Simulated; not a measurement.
Computed results, one entry a study.

```json
{"subject": "Lattice dynamics of LaFeO3 (Pm-3m)", "lattice_ang": [[3.8064, 0.0, 0.0], [0.0, 3.8064, -0.0], [0.0, -0.0, 3.8064]], "atoms": [["La", 1.0, 0.0, 0.0], ["Fe", 0.5, 0.5, 0.5], ["O", 0.5, 0.5, 0.0], ["O", 0.0, 0.5, 0.5], ["O", 0.5, 0.0, 0.5]], "method": "DFT PBEsol, scalar-relativistic, plane waves, PAW", "program": "unnamed code", "settings_of_one_run": "cutoff 420 eV, 8×8×8 k-mesh, Gaussian occupations, smearing width 0.15 eV, collinear spin, starting moments 0 2.56 0 0 0 μB", "cost": "4 runs, 4.2 min in all on 4 threads of Arm Neoverse N1, shared host (the runs of this entry)", "notes": "The database entry behind the starting cell is an old determination (1943). The run is spin-polarised, with a total moment of 2.82 μB a cell (absolute 2.90). The ferromagnetic order comes from parallel starting moments and need not be the ground state. With no gap, or one that is small against the smearing, the frequencies hang on the k mesh and the smearing, most of all near Kohn anomalies. Spin-orbit coupling is left out, which can matter for the heavy elements here. These are harmonic frequencies at zero temperature: anharmonic shifts, linewidths and thermal expansion are left out.", "results": {"space_group_after_relaxation_within_0p01_a": "Pm-3m", "volume_per_atom": "11.0 Å³", "electronic_character": "no gap on this mesh", "highest_optical_mode_at_the_zone_centre_no_lo_to_term": "634 cm⁻¹", "lowest_optical_zone_centre_mode": "111 cm⁻¹", "imaginary_modes_at_gamma_the_only_wavevector_solved": "none", "net_magnetic_moment_of_the_cell_as_run": "2.82 μB"}}
```

[Logs are printed without paths, hosts, clocks, repeated set-up lines and the standing remarks that a program may print on its own settings, such as how far it seeks lower states.]

[Hosts, paths, dates, database ids (printed as entryN), source tags and the programs' standing remarks are cut or masked in the printed files.]
